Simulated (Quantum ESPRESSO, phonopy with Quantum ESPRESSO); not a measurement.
# LiBe (Pm-3m): linear response and finite displacements, part 2 of 4

Aim: phonons of LiBe (Pm-3m) by perturbation theory and by displaced supercells.

Quantum ESPRESSO 7.5; DFT LDA, scalar-relativistic, plane waves, PseudoDojo norm-conserving pseudopotentials.

So far. Step 2 (A probe with smearing): No gap opens on this mesh, so smearing is kept; the start stands at -2.4 GPa. Step 4 (Self-consistent run for the response): The cell stands at -0.015 GPa, close enough for phonons. The relaxed cell has a = 2.759 Å (conventional setting).

## Step 5: Linear response on the mesh

Linear response treats each wavevector in the unit cell, with no supercell; the 2×2×2 mesh fixes the range of the force constants to be had.

Input file ph.in:

```
phonons
&inputph
   prefix = 'x'
   outdir = './tmp'
   fildyn = 'x.dyn'
   tr2_ph = 1.0d-18
   alpha_mix(1) = 0.4
   nmix_ph = 8
   ldisp = .true.
   nq1 = 2
   nq2 = 2
   nq3 = 2
/
```

The run is started by

```sh
$ OMP_NUM_THREADS=1 mpirun -n 4 ph.x -nk 4 -in ph.in > ph.out
```

The log of the run:

```text
[banners, grids, parts of the stress and lines that vanish by symmetry left out]
[banner, memory and clock lines left out]
Program PHONON v.7.5

     ./tmp/x.save/

     IMPORTANT: XC functional enforced from input :
     Exchange-correlation= PW
                           (   1   4   0   0   0   0   0)
     Any further DFT definition will be discarded
     Please, verify this is what you really want

     G-vector sticks info

     Reading collected, re-writing distributed wavefunctions in ./tmp/

     Dynamical matrices for ( 2, 2, 2)  uniform grid of q-points
     (   4 q-points):
       N         xq(1)         xq(2)         xq(3)
       1   0.000000000   0.000000000   0.000000000
       2   0.000000000   0.000000000  -0.500000000
       3   0.000000000  -0.500000000  -0.500000000
       4  -0.500000000  -0.500000000  -0.500000000

     Number and degeneracy of irreps per q-point
       N         xq(1)         xq(2)         xq(3)   N irreps
       1   0.000000000   0.000000000   0.000000000       2
        3   3
       2   0.000000000   0.000000000  -0.500000000       4
        1   2   1   2
       3   0.000000000  -0.500000000  -0.500000000       4
        1   1   2   2
       4  -0.500000000  -0.500000000  -0.500000000       2
        3   3

     Calculation of q =    0.0000000   0.0000000   0.0000000

     phonons

     bravais-lattice index     =            1
     lattice parameter (alat)  =       5.2147  a.u.
     unit-cell volume          =     141.8023 (a.u.)^3
     number of atoms/cell      =            2
     number of atomic types    =            2
     kinetic-energy cut-off    =      88.0000  Ry
     charge density cut-off    =     352.0000  Ry
     convergence threshold     =      1.0E-18
     beta                      =       0.4000
     number of iterations used =            8
     Exchange-correlation= PW
                           (   1   4   0   0   0   0   0)

     celldm(1)=    5.21468  celldm(2)=    0.00000  celldm(3)=    0.00000
     celldm(4)=    0.00000  celldm(5)=    0.00000  celldm(6)=    0.00000

     crystal axes: (cart. coord. in units of alat)
               a(1) = (  1.0000  0.0000  0.0000 )
               a(2) = (  0.0000  1.0000  0.0000 )
               a(3) = (  0.0000  0.0000  1.0000 )

     reciprocal axes: (cart. coord. in units 2 pi/alat)
               b(1) = (  1.0000  0.0000  0.0000 )
               b(2) = (  0.0000  1.0000  0.0000 )
               b(3) = (  0.0000  0.0000  1.0000 )

     Atoms inside the unit cell:

     Cartesian axes

     site n.  atom      mass           positions (alat units)
        1  Li      6.9400   tau(    1) = (    0.00000    0.00000    0.00000  )
        2  Be      9.0122   tau(    2) = (    0.50000    0.50000    0.50000  )

     Computing dynamical matrix for
                    q = (   0.0000000   0.0000000   0.0000000 )

     49 Sym.Ops. (with q -> -q+G )

     G cutoff =  242.4590  (  15791 G-vectors)     FFT grid: ( 32, 32, 32)

     number of k points=    84  Marzari-Vanderbilt smearing, width (Ry)=  0.0200

     PseudoPot. # 1 for Li read from file:
     ./pseudo/Li.upf
     Pseudo is Norm-conserving, Zval =  3.0
     Using radial grid of 1944 points,  4 beta functions with:
                l(1) =   0
                l(2) =   0
                l(3) =   1
                l(4) =   1

     PseudoPot. # 2 for Be read from file:
     ./pseudo/Be.upf
     Pseudo is Norm-conserving, Zval =  4.0
     Using radial grid of 1358 points,  4 beta functions with:
                l(1) =   0
                l(2) =   0
                l(3) =   1
                l(4) =   1

     Mode symmetry, O_h (m-3m)  point group:

     Atomic displacements:
     There are    2 irreducible representations

     Representation     1      3 modes -  To be done

     Representation     2      3 modes -  To be done

     Alpha used in Ewald sum =   2.8000

     Representation #   1 modes #   1   2   3

     Self-consistent Calculation
      thresh= 1.000E-02 alpha_mix =  0.400 |ddv_scf|^2 =  5.372E-07
      thresh= 7.329E-05 alpha_mix =  0.400 |ddv_scf|^2 =  1.126E-07
      thresh= 3.356E-05 alpha_mix =  0.400 |ddv_scf|^2 =  2.159E-09
      thresh= 4.646E-06 alpha_mix =  0.400 |ddv_scf|^2 =  4.909E-12
      thresh= 2.216E-07 alpha_mix =  0.400 |ddv_scf|^2 =  1.148E-12
      thresh= 1.071E-07 alpha_mix =  0.400 |ddv_scf|^2 =  3.713E-15
      thresh= 6.094E-09 alpha_mix =  0.400 |ddv_scf|^2 =  6.197E-17
      thresh= 7.872E-10 alpha_mix =  0.400 |ddv_scf|^2 =  3.835E-19

     End of self-consistent calculation

     Convergence has been achieved

     Representation #   2 modes #   4   5   6

     Self-consistent Calculation
      thresh= 1.000E-02 alpha_mix =  0.400 |ddv_scf|^2 =  2.858E-07
      thresh= 5.346E-05 alpha_mix =  0.400 |ddv_scf|^2 =  6.761E-08
      thresh= 2.600E-05 alpha_mix =  0.400 |ddv_scf|^2 =  7.882E-10
      thresh= 2.808E-06 alpha_mix =  0.400 |ddv_scf|^2 =  1.882E-12
      thresh= 1.372E-07 alpha_mix =  0.400 |ddv_scf|^2 =  3.796E-13
      thresh= 6.161E-08 alpha_mix =  0.400 |ddv_scf|^2 =  1.017E-15
[...]
End of self-consistent calculation

     Convergence has been achieved

     Number of q in the star =    1
     List of q in the star:
          1   0.000000000   0.000000000   0.000000000

     Diagonalizing the dynamical matrix

     q = (    0.000000000   0.000000000   0.000000000 )

 **************************************************************************
     freq (    1) =      -0.071956 [THz] =      -2.400181 [cm-1]
     freq (    2) =      -0.071956 [THz] =      -2.400181 [cm-1]
     freq (    3) =      -0.071956 [THz] =      -2.400181 [cm-1]
     freq (    4) =      17.321142 [THz] =     577.771115 [cm-1]
     freq (    5) =      17.321142 [THz] =     577.771115 [cm-1]
     freq (    6) =      17.321142 [THz] =     577.771115 [cm-1]
 **************************************************************************

     Mode symmetry, O_h (m-3m)  point group:

     freq (   1-   3) =         -2.4  [cm-1]   --> T_1u G_15  G_4- I
     freq (   4-   6) =        577.8  [cm-1]   --> T_1u G_15  G_4- I

     Calculation of q =    0.0000000   0.0000000  -0.5000000
     [... set-up and bands at k+q left out ...]

     Mode symmetry, D_4h(4/mmm) point group:

     Atomic displacements:
     There are    4 irreducible representations

     Representation     1      1 modes -  To be done

     Representation     2      2 modes -  To be done

     Representation     3      1 modes -  To be done

     Representation     4      2 modes -  To be done

     Message from routine init_vloc:
     Interpolation table for Vloc re-allocated

     Alpha used in Ewald sum =   2.8000

     Representation #   1 mode #   1

     Self-consistent Calculation

[...]
End of self-consistent calculation

     Convergence has been achieved

     Representation #   2 modes #   2   3

     Self-consistent Calculation

[...]
End of self-consistent calculation

     Convergence has been achieved

     Representation #   3 mode #   4

     Self-consistent Calculation

[...]
End of self-consistent calculation

     Convergence has been achieved

     Representation #   4 modes #   5   6

     Self-consistent Calculation

[...]
End of self-consistent calculation

     Convergence has been achieved

     Number of q in the star =    3
     List of q in the star:
          1   0.000000000   0.000000000  -0.500000000
          2   0.000000000  -0.500000000   0.000000000
          3  -0.500000000   0.000000000   0.000000000

     Diagonalizing the dynamical matrix

     q = (    0.000000000   0.000000000  -0.500000000 )

 **************************************************************************
     freq (    1) =       3.880247 [THz] =     129.431093 [cm-1]
     freq (    2) =      12.138140 [THz] =     404.884777 [cm-1]
     freq (    3) =      12.138140 [THz] =     404.884777 [cm-1]
     freq (    4) =      13.287793 [THz] =     443.233081 [cm-1]
     freq (    5) =      13.287793 [THz] =     443.233081 [cm-1]
     freq (    6) =      13.684691 [THz] =     456.472165 [cm-1]
 **************************************************************************

     Mode symmetry, D_4h(4/mmm) point group:

     freq (   1-   1) =        129.4  [cm-1]   --> A_1g X_1  M_1
     freq (   2-   3) =        404.9  [cm-1]   --> E_g  X_5  M_5
     freq (   4-   5) =        443.2  [cm-1]   --> E_u  X_5' M_5'
     freq (   6-   6) =        456.5  [cm-1]   --> A_2u X_4' M_4'

     Calculation of q =    0.0000000  -0.5000000  -0.5000000
     [... set-up and bands at k+q left out ...]

     Mode symmetry, D_4h(4/mmm) point group:

     Atomic displacements:
     There are    4 irreducible representations

     Representation     1      1 modes -  To be done

     Representation     2      1 modes -  To be done

     Representation     3      2 modes -  To be done

     Representation     4      2 modes -  To be done

     Alpha used in Ewald sum =   2.8000

     Representation #   1 mode #   1

     Self-consistent Calculation

[...]
End of self-consistent calculation

     Convergence has been achieved

     Representation #   2 mode #   2

     Self-consistent Calculation

[...]
End of self-consistent calculation

     Convergence has been achieved

     Representation #   3 modes #   3   4

     Self-consistent Calculation

[...]
End of self-consistent calculation

     Convergence has been achieved

     Representation #   4 modes #   5   6

     Self-consistent Calculation

[...]
End of self-consistent calculation

     Convergence has been achieved

     Number of q in the star =    3
     List of q in the star:
          1   0.000000000  -0.500000000  -0.500000000
          2  -0.500000000  -0.500000000   0.000000000
          3  -0.500000000   0.000000000  -0.500000000

     Diagonalizing the dynamical matrix

     q = (    0.000000000  -0.500000000  -0.500000000 )

 **************************************************************************
     freq (    1) =      -3.125577 [THz] =    -104.258012 [cm-1]
     freq (    2) =      -3.125577 [THz] =    -104.258012 [cm-1]
     freq (    3) =      12.335601 [THz] =     411.471368 [cm-1]
     freq (    4) =      13.272880 [THz] =     442.735610 [cm-1]
     freq (    5) =      16.612757 [THz] =     554.141922 [cm-1]
     freq (    6) =      16.612757 [THz] =     554.141922 [cm-1]
 **************************************************************************

     Mode symmetry, D_4h(4/mmm) point group:

     freq (   1-   2) =       -104.3  [cm-1]   --> E_u  X_5' M_5'
     freq (   3-   3) =        411.5  [cm-1]   --> A_2u X_4' M_4'
     freq (   4-   4) =        442.7  [cm-1]   --> B_1u X_2' M_2'
     freq (   5-   6) =        554.1  [cm-1]   --> E_u  X_5' M_5'

     Calculation of q =   -0.5000000  -0.5000000  -0.5000000
     [... set-up and bands at k+q left out ...]

     Mode symmetry, O_h (m-3m)  point group:

     Atomic displacements:
     There are    2 irreducible representations

     Representation     1      3 modes -  To be done

     Representation     2      3 modes -  To be done

     Alpha used in Ewald sum =   2.8000

     Representation #   1 modes #   1   2   3

     Self-consistent Calculation

[...]
End of self-consistent calculation

     Convergence has been achieved

     Representation #   2 modes #   4   5   6

     Self-consistent Calculation

[...]
thresh= 7.730E-05 alpha_mix =  0.400 |ddv_scf|^2 =  9.528E-08

      thresh= 3.087E-05 alpha_mix =  0.400 |ddv_scf|^2 =  1.762E-09

      thresh= 4.198E-06 alpha_mix =  0.400 |ddv_scf|^2 =  1.372E-12

      thresh= 1.171E-07 alpha_mix =  0.400 |ddv_scf|^2 =  3.271E-13

      thresh= 5.719E-08 alpha_mix =  0.400 |ddv_scf|^2 =  5.313E-17

      thresh= 7.289E-10 alpha_mix =  0.400 |ddv_scf|^2 =  1.599E-17

      thresh= 3.998E-10 alpha_mix =  0.400 |ddv_scf|^2 =  1.648E-21

     End of self-consistent calculation

     Convergence has been achieved

     Number of q in the star =    1
     List of q in the star:
          1  -0.500000000  -0.500000000  -0.500000000

     Diagonalizing the dynamical matrix

     q = (   -0.500000000  -0.500000000  -0.500000000 )

 **************************************************************************
     freq (    1) =       8.326942 [THz] =     277.756900 [cm-1]
     freq (    2) =       8.326942 [THz] =     277.756900 [cm-1]
     freq (    3) =       8.326942 [THz] =     277.756900 [cm-1]
     freq (    4) =      15.499783 [THz] =     517.017102 [cm-1]
     freq (    5) =      15.499783 [THz] =     517.017102 [cm-1]
     freq (    6) =      15.499783 [THz] =     517.017102 [cm-1]
 **************************************************************************

     Mode symmetry, O_h (m-3m)  point group:

     freq (   1-   3) =        277.8  [cm-1]   --> T_2g G_25' G_5+
     freq (   4-   6) =        517.0  [cm-1]   --> T_1u G_15  G_4-


[key lines of the parts left out:]
the Fermi energy is     4.0448 ev
```

Wall time 3.9 min (4 MPI ranks of Arm Neoverse N1, shared host).

Read from the output:

```yaml
largest_acoustic_frequency_at_the_zone_centre_before_the_sum_rule: -2.4 cm⁻¹
highest_optical_zone_centre_mode_no_lo_to_term: 577.8 cm⁻¹
lowest_optical_zone_centre_mode: 577.8 cm⁻¹
lowest_mode_on_the_q_mesh_acoustic_ones_at_the_zone_centre_apart: -104.3 cm⁻¹
```

Frequencies (cm⁻¹) at each irreducible wavevector; negative means imaginary. Frequencies by wavevector:

| q (fractions) | star | mode 1 | mode 2 | mode 3 | mode 4 | mode 5 | mode 6 |
| --- | --- | --- | --- | --- | --- | --- | --- |
| 0 0 0 | 1 | -2.4 | -2.4 | -2.4 | 577.8 | 577.8 | 577.8 |
| 0 0 -0.5 | 3 | 129.4 | 404.9 | 404.9 | 443.2 | 443.2 | 456.5 |
| 0 -0.5 -0.5 | 3 | -104.3 | -104.3 | 411.5 | 442.7 | 554.1 | 554.1 |
| -0.5 -0.5 -0.5 | 1 | 277.8 | 277.8 | 277.8 | 517 | 517 | 517 |

The acoustic modes at Γ come out as far as 2.4 cm⁻¹ from zero, where they should vanish, a small numerical error.

## Step 6: Fourier transform to real space

The dynamical matrices of the mesh are Fourier-transformed to force constants in real space.

Input file q2r.in:

```
&input
   fildyn = 'x.dyn'
   zasr = 'simple'
   flfrc = 'x.fc'
/
```

The run is started by

```sh
$ q2r.x < q2r.in > q2r.out
```

The log of the run:

```text
[banners, grids, parts of the stress and lines that vanish by symmetry left out]
[banner, memory and clock lines left out]
Program Q2R v.7.5

  reading grid info from file x.dyn0

  reading force constants from file x.dyn1
  Dielectric Tensor not found
  nqs=            1
 q=   0.00000000  0.00000000  0.00000000
  reading force constants from file x.dyn2
  nqs=            3
 q=   0.00000000  0.00000000 -0.50000000
[...]
reading force constants from file x.dyn3
  nqs=            3
[...]
q=  -0.50000000  0.00000000 -0.50000000
  reading force constants from file x.dyn4
  nqs=            1
 q=  -0.50000000 -0.50000000 -0.50000000

      q-space grid ok, #points =    8

      fft-check success (sum of imaginary terms < 10^-12)
```

Wall time 0.48 s (1 thread).

## Step 7: Dispersion

From the force constants any wavevector is cheap; points of the mesh come back as solved, but for the sum rule and, in polar crystals, the LO-TO term at Γ; the rest is interpolation.

Input file matdyn.in:

```
&input
   asr = 'simple'
   flfrc = 'x.fc'
   flfrq = 'x.freq'
   flvec = 'x.modes'
   q_in_band_form = .true.
   q_in_cryst_coord = .true.
/
8
  0.0000000   0.0000000   0.0000000  12  ! GAMMA
  0.0000000   0.5000000   0.0000000  12  ! X
  0.5000000   0.5000000   0.0000000  12  ! M
  0.0000000   0.0000000   0.0000000  12  ! GAMMA
  0.5000000   0.5000000   0.5000000  12  ! R
  0.0000000   0.5000000   0.0000000   1  ! X
  0.5000000   0.5000000   0.5000000  12  ! R
  0.5000000   0.5000000   0.0000000   1  ! M
```

The run is started by

```sh
$ matdyn.x -in matdyn.in > matdyn.out
```

The log of the run:

```text
[banner, memory and clock lines left out]
Program MATDYN v.7.5

 mass for atomic type   1 not given; uses mass from file x.fc
 mass for atomic type   2 not given; uses mass from file x.fc
     Message from routine matdyn:
     Z* not found in file x.fc, TO-LO splitting at q=0 will be absent!
     Message from routine matdyn:
     Z* not found in file x.fc, TO-LO splitting at q=0 will be absent!

Note: The following floating-point exceptions are signalling: IEEE_UNDERFLOW_FLAG
```

It took 0.48 s on 1 thread.

Read from the output:

- lowest frequency on the path: -104.2 cm⁻¹

Matdyn.x, sum rule simple. The phonon branches at the labelled points (cm⁻¹):

| point | branch 1 | branch 2 | branch 3 | branch 4 | branch 5 | branch 6 |
| --- | --- | --- | --- | --- | --- | --- |
| Γ | 0 | 0 | 0 | 578 | 578 | 578 |
| halfway | 94 | 234 | 234 | 520 | 540 | 540 |
| X | 129 | 405 | 405 | 443 | 443 | 456 |
| halfway | -42 | 242 | 424 | 428 | 506 | 525 |
| M | -104 | -104 | 412 | 443 | 554 | 554 |
| halfway | -82 | 306 | 307 | 458 | 511 | 557 |
| Γ | 0 | 0 | 0 | 578 | 578 | 578 |
| halfway | 211 | 211 | 316 | 472 | 528 | 528 |
| R | 278 | 278 | 278 | 517 | 517 | 517 |
| halfway | 105 | 268 | 352 | 466 | 509 | 538 |
| X | 129 | 405 | 405 | 443 | 443 | 456 |
| jump to R | 278 | 278 | 278 | 517 | 517 | 517 |
| halfway | 171 | 171 | 370 | 467 | 540 | 540 |
| M | -104 | -104 | 412 | 443 | 554 | 554 |

The phonon branches as a text plot (rows in cm⁻¹):

```
    564 |***          *****************                        **
    535 |   **      ***  *   ***    *  **  ***  *******    ****
    507 |   ***    **     *   *      *   *************    **
    478 |     *  ***       ***        * *         *** ***   **
    450 |      ****   *****            *             *****    * *
    422 |        *********                                    ***
    393 |      **         *                           ****
    365 |        *         *                        ** *     *
    336 |     *   *         *          *           *        *
    308 |                             * *        **   *    *
    279 |    *     *        **           * ******   **    *
    251 |                  * **      *   *****  ****       *
    223 |   *                 *         *        *
    194 |           *          *                  *         *
    166 |  *              *    *    *  *                     *
    137 |      **    *          *     *            *     *
    109 |    **  **             *    *              *  **
     81 | ***            *         **                *        *
     52 |*         *             *                    *
     24 |**                        *
     -5 |                        **
    -33 |             *         *
    -62 |           *        ***
    -90 |            ********                                  **
         Γ      X      M          Γ            R        X|R     M
```

Lowest modes at the softest wavevector of the mesh; phase exp(i q.(R + tau)). The modes at q = (0.500, 0.000, 0.500) (shares of kinetic energy by element, %) (negative means imaginary):

| mode | frequency (cm⁻¹) | Li % | Be % |
| --- | --- | --- | --- |
| 1 | -104.3 | 22 | 78 |
| 2 | -104.3 | 22 | 78 |
| 3 | 411.4 | 100 | 0 |
| 4 | 442.7 | 0 | 100 |
| 5 | 554.1 | 78 | 22 |
| 6 | 554.1 | 78 | 22 |

Displacements in mode 2 (-104.3 cm⁻¹), the largest set to 1, in the home cell:
```
Li1 -0.60  0.00  0.00
Be2  0.00  0.00 -1.00
```

Displacements in mode 3 (411.4 cm⁻¹), the largest set to 1, in the home cell:
```
Li1 0.00 1.00 0.00
Be2 0.00 0.00 0.00
```

Force constants by pair (phonopy on the run's constants); pairs near half the supercell's span include their periodic images. Pair force constants, by row:

| atom | neighbour | distance (Å) | third of the trace (eV/Å²) | along the pair's line (eV/Å²) |
| --- | --- | --- | --- | --- |
| Li1 | itself | 0 | 5.427 | – |
| Li1 | Be | 2.39 | -0.6016 | -1.558 |
| Li1 | Li | 2.759 | -0.2965 | -0.6365 |
| Li1 | Li | 3.903 | 0.1302 | 0.2495 |
| Li1 | Li | 4.78 | -0.115 | -0.115 |
| Be2 | itself | 0 | 3.649 | – |
| Be2 | Li | 2.39 | -0.6016 | -1.558 |
| Be2 | Be | 2.759 | 0.3246 | 1.895 |
| Be2 | Be | 3.903 | 0.0121 | 0.0398 |
| Be2 | Be | 4.78 | 0.1543 | 0.1543 |

Mode patterns, pair constants, displacements and means over the zone were worked out by phonopy from the force constants of q2r.x.

The path dips to 104i cm⁻¹.

(Continued in part 3 of 4.)

[Host names and launcher messages were left out of these logs when they were recorded.]

[Logs are printed without paths, hosts, clocks, repeated set-up lines and the standing remarks that a program may print on its own settings, such as how far it seeks lower states.]

[Hosts, paths, dates, database ids (printed as entryN), source tags and the programs' standing remarks are cut or masked in the printed files.]
